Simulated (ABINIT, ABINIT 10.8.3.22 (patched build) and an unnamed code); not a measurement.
## LiH (Fm-3m): one GW calculation in two programs

Wanted: a cross-check of GW on LiH (Fm-3m) between programs and kinds of potentials.

Calculated with ABINIT 10.8.3.22 (patched build) and the unnamed code; PBE and many-body steps on it, plane waves.

The database entry behind the starting cell differs from later determinations by our own check (the deuteride, about 0.2 % short), so it need not match the best structure at ambient conditions.

## 1. The starting structure

It takes space group Fm-3m (No. 225, cubic). Conventional cell: a = 4.074 Å, b = 4.074 Å, c = 4.074 Å, α = 90.00°, β = 90.00°, γ = 90.00°. Li has 6 H at 2.04 Å nearest. Nearest to H lie 6 Li at 2.04 Å. Farther neighbours are not listed.

As a file:

```cif
data_structure
_symmetry_space_group_name_H-M 'Fm-3m'
_symmetry_Int_Tables_number 225
_cell_length_a 4.0735
_cell_length_b 4.0735
_cell_length_c 4.0735
_cell_angle_alpha 90.000
_cell_angle_beta 90.000
_cell_angle_gamma 90.000
_cell_volume 67.59
loop_
_atom_site_label
_atom_site_type_symbol
_atom_site_symmetry_multiplicity
_atom_site_Wyckoff_symbol
_atom_site_fract_x
_atom_site_fract_y
_atom_site_fract_z
_atom_site_occupancy
Li1 Li 4 a 0.00000 0.00000 0.00000 1
H1 H 4 b 0.50000 0.00000 0.00000 1
```

The cell and positions come from the Crystallography Open Database and are kept as given unless a step says otherwise.

## 2. Empty states on the mesh, 6×6×6 mesh, 120 bands

This step: ABINIT 10.8.3.22 (patched build); DFT, PBE, plane waves, norm-conserving pseudopotentials.

The sums over transitions need many empty states on a uniform mesh; this step solves for them.

run.abi

```
acell 3*1.0 Angstrom
rprim 
  -0.000000000000 2.036750000000 2.036750000000
  2.036750000000 -0.000000000000 2.036750000000
  2.036750000000 2.036750000000 -0.000000000000
ntypat 2
znucl 3 1
natom 2
typat 1 2
xred 
  0.000000000000 0.000000000000 0.000000000000
  0.500000000000 0.500000000000 0.500000000000
pp_dirpath "pseudos"
pseudos "Li.upf, H.upf"
ecut 33
ngkpt 6 6 6
nshiftk 1
shiftk 0 0 0
kptopt 1
chksymbreak 0
iscf -2
irdden 1
istwfk *1
nband 120
nbdbuf 10
tolwfr 1e-09
nstep 60
prtvol 0
indata_prefix "in"
outdata_prefix "out"
tmpdata_prefix "tmp"
```

Started as:

```sh
$ abinit run.abi > log
```

Numbers of over 12 decimals in the logs are rounded to 6 here.

What it wrote:

```text
.Version 10.8.3.22 of ABINIT. v10.8.2 released Aug 2026.

 Symmetries : space group Fm -3 m (#225); Bravais cF (face-center cubic)
[... echo of the input left out ...]
== DATASET  1 ==================================================================
-   mpi_nproc: 1, omp_nthreads: -1 (-1 if OMP is not activated)

--- !DatasetInfo
iteration_state: {dtset: 1, }
dimensions: {natom: 2, nkpt: 16, mband: 120, nsppol: 1, nspinor: 1, nspden: 1, mpw: 1056, }
cutoff_energies: {ecut:  33.0, pawecutdg:  -1.0, }
[...]
6.41402    6.41402    6.41402    6.42799    6.42799    6.44372    6.44372    6.44372
   6.45425    7.31056    7.52815    7.52833    7.53046    7.62600    7.62881    7.65710
 prteigrs : prtvol=0 or 1, do not print more k-points.

== END DATASET(S) ==============================================================
================================================================================

 -outvars: echo values of variables after computation  --------
            nband         120
             nkpt          16
          spgroup         225
 [... the other variables as echoed above ...]

 Calculation completed.
```

Elapsed: 36 s, on 1 MPI rank of Intel Xeon Platinum 8375C at 2.90GHz (Ice Lake), shared host; peak memory 0.08 GiB.

This step gave:

- gap: 3.022 eV
- k of the valence top: 0.5, 0.5, 0
- k of the conduction bottom: 0.5, 0.5, 0
- least direct gap: 3.022 eV
- k points computed: 16
- lowest point of the top converged band, above the valence top: 175.6906 eV

On this mesh the gap is 3.022 eV.

The density comes from a self-consistent run that is not shown.

## 3. Screening, 6×6×6 mesh, 46 bands, screening to 141.5 eV

The RPA dielectric matrix is built and inverted for each q.

This step: RPA screening on PBE, plane waves, norm-conserving pseudopotentials.

run.abi, as its differences from that of step 2:

```diff
@@ -20,10 +20,11 @@
 chksymbreak 0
-iscf -2
-irdden 1
 istwfk *1
-nband 120
-nbdbuf 10
-tolwfr 1e-09
-nstep 60
-prtvol 0
+occopt 1
+irdwfk 1
+optdriver 3
+nband 46
+ecuteps 5.2
+inclvkb 2
+awtr 1
+symchi 1
 indata_prefix "in"
```

Started as:

```sh
$ abinit run.abi > log
```

What it wrote:

```text
.Version 10.8.3.22 of ABINIT. v10.8.2 released Aug 2026.

 Symmetries : space group Fm -3 m (#225); Bravais cF (face-center cubic)
[... echo of the input left out ...]
== DATASET  1 ==================================================================
-   mpi_nproc: 1, omp_nthreads: -1 (-1 if OMP is not activated)

--- !DatasetInfo
iteration_state: {dtset: 1, }
dimensions: {natom: 2, nkpt: 16, mband: 46, nsppol: 1, nspinor: 1, nspden: 1, mpw: 1056, }
cutoff_energies: {ecut:  33.0, pawecutdg:  -1.0, }
electrons: {nelect:   4.00000000E+00, charge:   0.00000000E+00, occopt:   1.00000000E+00, tsmear:   1.00000000E-02, }

 SCREENING: Calculation of the susceptibility and dielectric matrices

 Based on a program developped by R.W. Godby, V. Olevano, G. Onida, and L. Reining.
 Incorporated in ABINIT by V. Olevano, G.-M. Rignanese, and M. Torrent.
.Using double precision arithmetic ; gwpc =  8

[... cell and pseudopotentials left out ...]
--------------------------------------------------------------------------------

 ==== K-mesh for the wavefunctions ====
 Number of points in the irreducible wedge :    16
[... list of points left out ...]
 Together with 48 symmetry operations and time-reversal symmetry
 yields   216 points in the full Brillouin Zone.

 ==== Q-mesh for the screening function ====
 Number of points in the irreducible wedge :    16
[... list of points left out ...]
 Together with 48 symmetry operations and time-reversal symmetry
 yields   216 points in the full Brillouin Zone.

 setmesh: FFT mesh size selected  =    20x   20x   20
          total number of points  =         8000

 vcoul_init : cutoff-mode = AUXILIARY_FUNCTION
 q-points for optical limit:   1
     1)      0.000010    0.000020    0.000030

- screening: taking advantage of time-reversal symmetry
- Maximum band index for partially occupied states nbvw = 2
- Remaining bands to be divided among processors   nbcw = 44
- Number of bands treated by each node ~44

 Number of electrons calculated from density =    4.0000; Expected =    4.0000
 average of density, n =  0.035077
 r_s =    1.8951
 omega_plasma =   18.0662 [eV]

 calculating chi0 at frequencies [eV] :
  1    0.000000E+00    0.000000E+00
  2    0.000000E+00    1.806615E+01

--------------------------------------------------------------------------------
  q-point number  1        q = ( 0.000000, 0.000000, 0.000000) [r.l.u.]
--------------------------------------------------------------------------------
[... chi0 elements left out ...]
 For q-point:  0.000010 0.000020 0.000030
  dielectric constant =   4.1837
  dielectric constant without local fields =   4.5871

  Average fulfillment of the sum rule on Im[epsilon] for q-point    1 :     80.79  [%]
[... wings left out ...]
  q-point number  2        q = ( 0.166667, 0.000000, 0.000000) [r.l.u.]
--------------------------------------------------------------------------------
[... chi0 elements left out ...]
  Average fulfillment of the sum rule on Im[epsilon] for q-point    2 :     92.13  [%]

 [... 14 further q-points ...]
```

Elapsed: 10 s, on 1 MPI rank; peak memory 0.16 GiB.

This step gave:

```yaml
eps_infinity_with_local_fields_on_this_mesh_along_the_program_s_q_direction: 4.184
the_same_without_local_fields: 4.587
plasma_frequency: 18.07 eV
plane_waves_in_the_screening_matrix: 59
```

Local fields lower ε∞ by 9 %.

## 4. ABINIT, norm-conserving, Godby-Needs plasmon pole

The self-energy is evaluated for the states that the input lists, and the levels follow from it, in one-shot runs by the linearised quasiparticle equation.

This step: G0W0 on PBE, plane waves, norm-conserving pseudopotentials.

run.abi, as its differences from that of step 3:

```diff
@@ -23,8 +23,17 @@
 irdwfk 1
-optdriver 3
+optdriver 4
 nband 46
+gwcalctyp 0
+ecutsigx 33
+symsigma 1
+nkptgw 2
+kptgw 
+  0.5000000000 0.5000000000 0.0000000000
+  0.0000000000 0.0000000000 0.0000000000
+bdgw 
+  1 5
+  1 6
 ecuteps 5.2
-inclvkb 2
-awtr 1
-symchi 1
+irdscr 1
+ppmodel 1
 indata_prefix "in"
```

Started as:

```sh
$ abinit run.abi > log
```

What it wrote:

```text
.Version 10.8.3.22 of ABINIT. v10.8.2 released Aug 2026.

 Symmetries : space group Fm -3 m (#225); Bravais cF (face-center cubic)
[... echo of the input left out ...]
== DATASET  1 ==================================================================
-   mpi_nproc: 1, omp_nthreads: -1 (-1 if OMP is not activated)

--- !DatasetInfo
iteration_state: {dtset: 1, }
dimensions: {natom: 2, nkpt: 16, mband: 46, nsppol: 1, nspinor: 1, nspden: 1, mpw: 1056, }
cutoff_energies: {ecut:  33.0, pawecutdg:  -1.0, }
electrons: {nelect:   4.00000000E+00, charge:   0.00000000E+00, occopt:   1.00000000E+00, tsmear:   1.00000000E-02, }

 SIGMA: Calculation of the GW corrections

 Based on a program developped by R.W. Godby, V. Olevano, G. Onida, and L. Reining.
 Incorporated in ABINIT by V. Olevano, G.-M. Rignanese, and M. Torrent.
.Using double precision arithmetic ; gwpc =  8

[... cell and pseudopotentials left out ...]
--------------------------------------------------------------------------------

 ==== K-mesh for the wavefunctions ====
 Number of points in the irreducible wedge :    16
[... list of points left out ...]
 Together with 48 symmetry operations and time-reversal symmetry
 yields   216 points in the full Brillouin Zone.

 ==== Q-mesh for screening function ====
 Number of points in the irreducible wedge :    16
[... list of points left out ...]
 Together with 48 symmetry operations and time-reversal symmetry
 yields   216 points in the full Brillouin Zone.

 vcoul_init : cutoff-mode = AUXILIARY_FUNCTION
 q-points for optical limit:   1
     1)      0.000010    0.000020    0.000030
 setmesh: FFT mesh size selected  =    30x   30x   30
          total number of points  =        27000

 Number of electrons calculated from density =    4.0000; Expected =    4.0000
 average of density, n =  0.035077
 r_s =    1.8951
 omega_plasma =   18.0662 [eV]

 === KS Band Gaps ===
  >>>> For spin  1
   Minimum direct gap =   3.0221 [eV], located at k-point      :   0.5000  0.5000  0.0000
   Fundamental gap    =   3.0221 [eV], Top of valence bands at :   0.5000  0.5000  0.0000
                                       Bottom of conduction at :   0.5000  0.5000  0.0000
 SIGMA fundamental parameters:
 PLASMON POLE MODEL  1
 number of plane-waves for SigmaX                 1037
 number of plane-waves for SigmaC and W             59
 number of plane-waves for wavefunctions          1037
 number of bands                                    46
 number of independent spin polarizations            1
 number of spinorial components                      1
 number of k-points in IBZ                          16
 number of q-points in IBZ                          16
 number of symmetry operations                      48
 number of k-points in BZ                          216
 number of q-points in BZ                          216
 number of frequencies for dSigma/dE                 9
 frequency step for dSigma/dE [eV]                0.25
 number of omega for Sigma on real axis              0
 max omega for Sigma on real axis  [eV]           0.00
 zcut for avoiding poles [eV]                     0.10

 EPSILON^-1 parameters (SCR file):
 dimension of the eps^-1 matrix on file             59
 dimension of the eps^-1 matrix used                59
 number of plane-waves for wavefunctions          1037
 number of bands                                    46
 number of q-points in IBZ                          16
 number of frequencies                               2
 number of real frequencies                          1
 number of imag frequencies                          1

 matrix elements of self-energy operator (all in [eV])

 Perturbative Calculation

--- !SelfEnergy_ee
iteration_state: {dtset: 1, }
kpoint     : [   0.500,    0.500,    0.000, ]
spin       : 1
KS_gap     :    3.022
QP_gap     :    4.848
Delta_QP_KS:    1.826
data: !SigmaeeData |
     Band     E0 <VxcDFT>   SigX SigC(E0)      Z dSigC/dE  Sig(E)    E-E0       E
        1 -44.599 -25.708 -39.768   5.171   0.786  -0.272 -32.698  -6.990 -51.588
        2  -0.348 -11.307 -14.604   1.635   0.771  -0.296 -12.589  -1.282  -1.630
        3   2.674  -7.646  -3.654  -3.320   0.810  -0.235  -7.102   0.545   3.219
        4  10.239  -8.235  -2.665  -4.483   0.778  -0.285  -7.389   0.846  11.085
        5  10.239  -8.235  -2.665  -4.483   0.778  -0.285  -7.389   0.846  11.085

--- !SelfEnergy_ee
iteration_state: {dtset: 1, }
kpoint     : [   0.000,    0.000,    0.000, ]
spin       : 1
KS_gap     :   20.729
QP_gap     :   22.942
Delta_QP_KS:    2.213
data: !SigmaeeData |
     Band     E0 <VxcDFT>   SigX SigC(E0)      Z dSigC/dE  Sig(E)    E-E0       E
        1 -44.649 -25.626 -39.706   5.175   0.778  -0.285 -32.558  -6.933 -51.582
        2  -5.602  -9.916 -15.613   3.467   0.713  -0.403 -11.505  -1.589  -7.191
        3  15.128 -11.719  -4.658  -6.119   0.663  -0.509 -11.095   0.624  15.752
        4  17.057  -8.963  -2.437  -5.381   0.699  -0.431  -8.163   0.800  17.857
        5  17.057  -8.963  -2.437  -5.381   0.699  -0.431  -8.163   0.800  17.857
        6  17.057  -8.963  -2.437  -5.381   0.699  -0.431  -8.163   0.800  17.857

== END DATASET(S) ==============================================================
================================================================================

 -outvars: echo values of variables after computation  --------
           etotal      0.0000000000E+00
            nband          46
             nkpt          16
          spgroup         225
 [... the other variables as echoed above ...]

 Calculation completed.
```

The job ended after 3.7 s (1 MPI rank; peak memory 0.17 GiB).

This step gave:

```
G0W0 gap on the points computed              : 4.849 eV
starting gap on the mesh                     : 3.022 eV
k of the valence top                         : 0.5, 0.5, 0
k of the conduction bottom                   : 0.5, 0.5, 0
Z at the valence top                         : 0.771
Z at the conduction bottom                   : 0.81
least direct G0W0 gap on the computed points : 4.849 eV
```

The gap on the mesh goes from 3.02 eV to 4.85 eV, a correction of +1.83 eV.

## 5. Screening, 6×6×6 mesh, 46 bands, screening to 141.5 eV

This step: RPA screening on PBE, plane waves, norm-conserving pseudopotentials.

run.abi, as its differences from that of step 4:

```diff
@@ -23,17 +23,14 @@
 irdwfk 1
-optdriver 4
+optdriver 3
 nband 46
-gwcalctyp 0
-ecutsigx 33
-symsigma 1
-nkptgw 2
-kptgw 
-  0.5000000000 0.5000000000 0.0000000000
-  0.0000000000 0.0000000000 0.0000000000
-bdgw 
-  1 5
-  1 6
 ecuteps 5.2
-irdscr 1
-ppmodel 1
+inclvkb 2
+awtr 1
+symchi 1
+gwcalctyp 2
+nfreqre 16
+freqremax 40 eV
+nfreqim 8
+spmeth 1
+nomegasf 120
 indata_prefix "in"
```

Started as:

```sh
$ abinit run.abi > log
```

What it wrote:

```text
.Version 10.8.3.22 of ABINIT. v10.8.2 released Aug 2026.

 Symmetries : space group Fm -3 m (#225); Bravais cF (face-center cubic)
[... echo of the input left out ...]
== DATASET  1 ==================================================================
-   mpi_nproc: 1, omp_nthreads: -1 (-1 if OMP is not activated)

--- !DatasetInfo
iteration_state: {dtset: 1, }
dimensions: {natom: 2, nkpt: 16, mband: 46, nsppol: 1, nspinor: 1, nspden: 1, mpw: 1056, }
cutoff_energies: {ecut:  33.0, pawecutdg:  -1.0, }
electrons: {nelect:   4.00000000E+00, charge:   0.00000000E+00, occopt:   1.00000000E+00, tsmear:   1.00000000E-02, }

 SCREENING: Calculation of the susceptibility and dielectric matrices

 Based on a program developped by R.W. Godby, V. Olevano, G. Onida, and L. Reining.
 Incorporated in ABINIT by V. Olevano, G.-M. Rignanese, and M. Torrent.
.Using double precision arithmetic ; gwpc =  8

[... cell and pseudopotentials left out ...]
--------------------------------------------------------------------------------

 ==== K-mesh for the wavefunctions ====
 Number of points in the irreducible wedge :    16
[... list of points left out ...]
 Together with 48 symmetry operations and time-reversal symmetry
 yields   216 points in the full Brillouin Zone.

 ==== Q-mesh for the screening function ====
 Number of points in the irreducible wedge :    16
[... list of points left out ...]
 Together with 48 symmetry operations and time-reversal symmetry
 yields   216 points in the full Brillouin Zone.

 setmesh: FFT mesh size selected  =    20x   20x   20
          total number of points  =         8000

 vcoul_init : cutoff-mode = AUXILIARY_FUNCTION
 q-points for optical limit:   1
     1)      0.000010    0.000020    0.000030

- screening: taking advantage of time-reversal symmetry
- Maximum band index for partially occupied states nbvw = 2
- Remaining bands to be divided among processors   nbcw = 44
- Number of bands treated by each node ~44

 Number of electrons calculated from density =    4.0000; Expected =    4.0000
 average of density, n =  0.035077
 r_s =    1.8951
 omega_plasma =   18.0662 [eV]

 calculating chi0 at frequencies [eV] :
  1    0.000000E+00    0.000000E+00
  2    2.666667E+00    0.000000E+00
  3    5.333333E+00    0.000000E+00
[...]
23    0.000000E+00    4.601135E+01
 24    0.000000E+00    6.478448E+01

--------------------------------------------------------------------------------
  q-point number  1        q = ( 0.000000, 0.000000, 0.000000) [r.l.u.]
--------------------------------------------------------------------------------
[... chi0 elements left out ...]
  [... further frequencies ...]

 No. of calculated frequencies >  15, stop printing
 For q-point:  0.000010 0.000020 0.000030
  dielectric constant =   4.2441
  dielectric constant without local fields =   4.6578

  Average fulfillment of the sum rule on Im[epsilon] for q-point    1 :     80.80  [%]
[... wings left out ...]
  q-point number  2        q = ( 0.166667, 0.000000, 0.000000) [r.l.u.]
--------------------------------------------------------------------------------
[... chi0 elements left out ...]
  [... further frequencies ...]

 No. of calculated frequencies >  15, stop printing
  Average fulfillment of the sum rule on Im[epsilon] for q-point    2 :     92.13  [%]

 [... 14 further q-points ...]
```

The job ended after 12 s (1 MPI rank; peak memory 0.17 GiB).

Numbers from this step:

| Item | Value |
| --- | --- |
| ε∞ with local fields, on this mesh, along the program's q direction | 4.244 |
| the same without local fields | 4.658 |
| plasma frequency | 18.07 eV |
| plane waves in the screening matrix | 59 |

(Part 1 of 2 ends here.)

[Paths, hosts, dates, memory and timing lines, banners, echoed tables and standing remarks are left out of the program output.]

[Logs are printed without paths, hosts, clocks, repeated set-up lines and the standing remarks that a program may print on its own settings, such as how far it seeks lower states.]

[Runs of the session that timed out or met a known fault of the program may be left out.]

[Hosts, paths, dates, database ids (printed as entryN), source tags and the programs' standing remarks are cut or masked in the printed files.]

[G0W0 gaps are taken among the corrected bands and points alone; a level outside them can change the order at an edge.]

[Where the unnamed code stands beside ABINIT at settings called matched, ABINIT's density can come from a denser mesh and the files from another edition; pairs whose starting gaps differed by over 0.03 eV were left out, so agreement reads better than it is.]
